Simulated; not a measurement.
## Band extrema and thermoelectric coefficients of SnO2

How do electrons and holes move in SnO2? Find the band edges, their curvature and the transport coefficients against doping.

Program: an electronic-structure code. Level of theory: DFT PBEsol, scalar-relativistic, plane waves, PAW; PAW set soft_1. Results are calculated unless marked as measured.

**1. The structure**

It takes space group I4_1/amd (No. 141, tetragonal). The conventional cell has a = 4.000 Å, b = 4.000 Å, c = 10.247 Å, α = 90.00°, β = 90.00°, γ = 90.00°. Nearest to Sn lie 6 O at 2.06 to 2.09 Å. Nearest to O lie 3 Sn at 2.06 to 2.09 Å. Farther neighbours and most contacts between anions are not listed.

**2. A first look on a coarse mesh**

A coarse mesh with broad smearing shows cheaply whether there is a gap and how far the cell is from rest. The later settings follow from it.

input.yaml

```yaml
crystal:
  lattice:
    - [-2.0000686112, 2.0000686112, 5.1236788559]
    - [2.0000686112, -2.0000686112, 5.1236788559]
    - [2.0000686112, 2.0000686112, -5.1236788559]
  atoms:
    - { symbol: Sn, position: [0.75, 0.25, 0.5] }
    - { symbol: Sn, position: [0.0, 0.0, 0.0] }
    - { symbol: O, position: [0.79652259, 0.79652259, 0.0] }
    - { symbol: O, position: [0.95347741, 0.45347741, 0.5] }
    - { symbol: O, position: [0.20347741, 0.20347741, 0.0] }
    - { symbol: O, position: [0.54652259, 0.04652259, 0.5] }
kpoints:
  mp_grid: { grid: [6, 6, 6] }
hamiltonian:
  xc: pbesol
  pseudopotentials: { kind: paw, paw: { folder: soft_1 }, xc_functional: pbe }
scf:
  occupations: { method: gaussian, width: 0.1 }
output:
  forces: true
  stress: true
  eigenvalues: true
basis:
  ecutwfc: 600.0
```

The run is started by

```
> dft run input.yaml --threads 4 --pin off --max-ram 16384MiB --backend cpu --events-out ev --progress --plain --runs-dir out
```

Numbers of over 12 decimals in the logs are rounded to 6 here.

The program printed:

```text
basis.fft_grid_basis auto: the FFT boxes are laid along the combinations [[1, 0, 1], [0, 1, 1], [0, 0, 1]] of the cell's own vectors, 4.000, 4.000 and 5.853 Å long. The dense box has 32×32×48 points. Along the cell's own vectors, as sized, it would have 48×48×48, 2.25 times as many. Of the 16 symmetry operations that the crystal satisfies within crystal.symmetry.tolerance (time reversal apart; of a slab, those that k [...]
Engine: dft, aarch64-unknown-linux-gnu
Pseudopotentials: kind: paw
Pseudopotential: Sn, paw, valence charge 14, recommended cutoff 420 eV (normal), soft_1/Sn.paw
Pseudopotential: O, paw, valence charge 6, recommended cutoff 420 eV (normal), soft_1/O.paw
Functional definition: PBEsol
  exchange = pbesol_x
  correlation = pbesol_c
Crystal: 6 atoms, lattice volume = 81.984 Å³
Basis set: ecut = 600 eV, 2717 PW (Γ), FFT grids on a1+a3, a2+a3, a3, exchange–correlation on 64×64×96 points (8 copies of the dense FFT grid, shifted against one another)
Bands: 32, of which v1, the nominal top of the filled ones, is band 26 counted from 1 (25 counted from 0)
Symmetry: 16 space group operations
Space group: I41/amd (ITA 141), of the structure as read, at distance tolerance 4.3e-5 Å
k-points: 30 of 216
Non-local potential: Sn, projectors of the file, l = 0: 2, l = 1: 2, l = 2: 2, l = 3: 1
Non-local potential: O, projectors of the file, l = 0: 2, l = 1: 2, l = 2: 1
PAW form: soft (Blöchl's): semilocal exchange-correlation on the pseudo side does not see the compensation charge
PAW frozen core: Sn, regenerated for the run's functional, and the local potential with it (the file was generated under x = pbe(κ = 0.804, μ = 0.219515), c = pbe(β = 0.066725))
PAW frozen core: O, regenerated for the run's functional, and the local potential with it (the file was generated under x = pbe(κ = 0.804, μ = 0.219515), c = pbe(β = 0.066725))
PAW one-centre angular grid: Sn, 590 points (default); XC on 64 Gauss nodes
PAW one-centre angular grid: O, 110 points (default); XC on 64 Gauss nodes
Initial density: superposition of atomic densities (chi_scale 0.1, normalization cell, long waves kept (reshape's long-wave potential 0.01 eV rms))
Initial wavefunctions: pseudopotential atomic-orbital guess
Functional: x = pbesol(κ = 0.804, μ = 0.123457), c = pbesol(β = 0.046)
SCF iter   1: F=—  HF=-14143.449609 eV  |F-HF|=—  |Δ(HF+E_count)|=         —  Δρ=6.58e-2  dr2=2.82e0  ethr=3.10e-3  ⟨swp⟩=5.8  Hψ=4545  notcnv=0  defer=1
preconditioner: auto → Resta (q_TF=auto, 2.529 Å⁻¹)  ε∞=3.3  [insulator: Δε(μ)=1.912 eV  Ē_g=19.626 eV  σ=0.100 eV  W_gap=1.00  n_scr=24 (ndim 8)  ℏωp=29.6 eV  f_vac=0.054  D(μ)=0.00/eV (n_scr^D=0)  ε∞_Penn≈3.3]
SCF iter   2: F=—  HF=-14142.876693 eV  |F-HF|=—  |Δ(HF+E_count)|=   5.73e-1  Δρ=3.28e-2  dr2=4.93e-1  ethr=3.10e-3  ⟨swp⟩=3.0  Hψ=2103  notcnv=0  defer=57
SCF iter   3: F=—  HF=-14142.809122 eV  |F-HF|=—  |Δ(HF+E_count)|=   6.76e-2  Δρ=1.03e-2  dr2=9.46e-2  ethr=9.49e-4  ⟨swp⟩=3.0  Hψ=1761  notcnv=0  defer=27
automatic band count: iteration 3 solves 31 bands in place of 32: the levels show a gap, and the empty bands left out lie too high to hold charge; the band table lists the bands solved (type scf.n_extra_bands for more)
SCF iter   4: F=—  HF=-14142.801343 eV  |F-HF|=—  |Δ(HF+E_count)|=   7.78e-3  Δρ=2.18e-3  dr2=4.20e-3  ethr=1.82e-4  ⟨swp⟩=2.0  Hψ=1267  notcnv=0  defer=27
SCF iter   5: F=—  HF=-14142.805036 eV  |F-HF|=—  |Δ(HF+E_count)|=   3.69e-3  Δρ=7.93e-4  dr2=5.63e-4  ethr=8.08e-6  ⟨swp⟩=2.4  Hψ=1293  notcnv=0  defer=27
SCF iter   6: F=—  HF=-14142.805904 eV  |F-HF|=—  |Δ(HF+E_count)|=   8.68e-4  Δρ=1.59e-4  dr2=1.60e-5  ethr=1.08e-6  ⟨swp⟩=2.0  Hψ=1365  notcnv=0  defer=27
SCF iter   7: F=—  HF=-14142.805935 eV  |F-HF|=—  |Δ(HF+E_count)|=   3.10e-5  Δρ=2.28e-5  dr2=3.66e-7  ethr=3.09e-8  ⟨swp⟩=2.0  Hψ=1410  notcnv=0  defer=27
SCF iter   8: F=-14142.805936 eV  HF=-14142.805936 eV  |F-HF|=1.83e-8  |Δ(HF+E_count)|=   8.45e-7  Δρ=3.93e-6  dr2=1.19e-8  ethr=1.92e-10  ⟨swp⟩=11.5  Hψ=4849  notcnv=0
SCF 1 converged in 8 iterations: F = -14142.805936 eV  dr2 = 1.19e-8
  greatest PAW one-centre occupation: 0.996 electrons in one spin orbital (limit 2), on the Sn atom at site 1 (counted from 0), in its partial waves of l = 2
SCF converged after 8 iterations
Free energy (F): -14142.805936 eV
Harris-Foulkes:  -14142.805936 eV  (|F-HF|=1.83e-8)
Internal energy: -14142.805936 eV  (E = F + TS)
E sigma→0 (E₀):  -14142.805936 eV
Fermi energy:    7.690140 eV
--- Per-component energies (eV) ---
  E_band       = -224.194738
  E_kinetic    = 1014.757822
  E_local      = -3865.668850  (includes V_loc(G=0)·N_el)
  E_nonlocal   = 506.386189
  E_hartree    = 1737.353377
  E_xc         = -529.735369
  E_vxc        = -521.279630  (∫ρ·V_xc dr)
  E_paw        = -9229.380653  (= ΣΔE_a)
  E_vpaw       = -833.098887  (= ΣTr[D̂ρ^β])
  E_aug_tail   = 0.000885  (compensation charges beyond the density's cutoff)
  E_ewald      = -3777.230168
  E_core_change = 0.710831  (= ΣΔE_core)
  E_smearing   = -0.000000  (= −TS)
  E_closure    = 0.000000  (closes the sum)
  Σ components = -14142.805936   (vs F -14142.805936, Δ=0.00e0)
--- Forces (eV/Å), atoms counted from 1 ---
  atom   1  Sn     0.00000000    -0.00000000     0.00000000
  atom   2  Sn     0.00000000     0.00000000     0.00000000
  atom   3  O      0.00000000    -0.00000000     0.08519043
  atom   4  O      0.00000000     0.00000000    -0.08519043
  atom   5  O      0.00000000    -0.00000000    -0.08519043
  atom   6  O      0.00000000    -0.00000000     0.08519043
  max |Σ_I F_I| component: 7.91e-18 eV/Å
--- Stress (GPa, compression-positive) ---
        0.967949       0.000000       0.000000
        0.000000       0.967949      -0.000000
        0.000000       0.000000      -0.214269
  P = ⅓ Tr σ = 0.5739 GPa (5.739 kbar)
--- Band table (eV; the first three rows and the last of 30) ---
  k-point 0: bands = [... 22 lower, 6.2427, 6.2427, 6.5249, 6.5249, 8.4701, 12.4058, 16.1539, 16.6014, ... 1 higher]
  k-point 1: bands = [... 22 lower, 5.8310, 6.1358, 6.3122, 6.6610, 9.9866, 12.6247, 16.4936, 16.5612, ... 1 higher]
  k-point 2: bands = [... 22 lower, 6.1885, 6.2081, 6.4309, 6.8695, 12.3105, 13.4631, 15.0858, 15.4165, ... 1 higher]
  k-point 29: bands = [... 22 lower, 5.8911, 5.8911, 6.6272, 6.6272, 11.1067, 11.1067, 14.4798, 14.4798, ... 1 higher]
```

It took 2.7 s on 4 threads of Arm Neoverse V1, shared host; peak memory 0.45 GiB.

In the SCF lines HF is the Harris–Foulkes energy and dr2 the Hartree energy of the density residual, in eV; the loop may stop once dr2 is under the threshold and the program's other checks hold. Hψ counts applications of the Hamiltonian.

Numbers from this step:

| Item | Value |
| --- | --- |
| free energy | -14142.8059 eV |
| pressure | 0.5739 GPa |
| energy per atom | -2357.1343 eV |
| volume per atom | 13.66 Å³/atom |
| VBM k | 0.1667, 0.1667, 0.3333 |
| CBM k | 0, 0, 0 |
| gap on the ground-state mesh | 1.573 eV |
| direct gap on the ground-state mesh | 1.945 eV |

Force by atom:

```csv
atom,x (eV/Å),y (eV/Å),z (eV/Å),size
Sn1,0.0000,0.0000,0.0000,0.0000
Sn2,0.0000,0.0000,0.0000,0.0000
O3,0.0000,0.0000,0.0852,0.0852
O4,0.0000,0.0000,-0.0852,0.0852
O5,0.0000,0.0000,-0.0852,0.0852
O6,0.0000,0.0000,0.0852,0.0852
```

The cell starts near rest (0.6 GPa), and the mesh shows a gap of 1.57 eV.

(Continued in part 2 of 3.)

[Launcher and loader lines and one remark on files are left out of these logs.]

[Logs are printed without paths, hosts, clocks, repeated set-up lines and the standing remarks that a program may print on its own settings, such as how far it seeks lower states.]

[Hosts, paths, dates, database ids (printed as entryN), source tags and the programs' standing remarks are cut or masked in the printed files.]
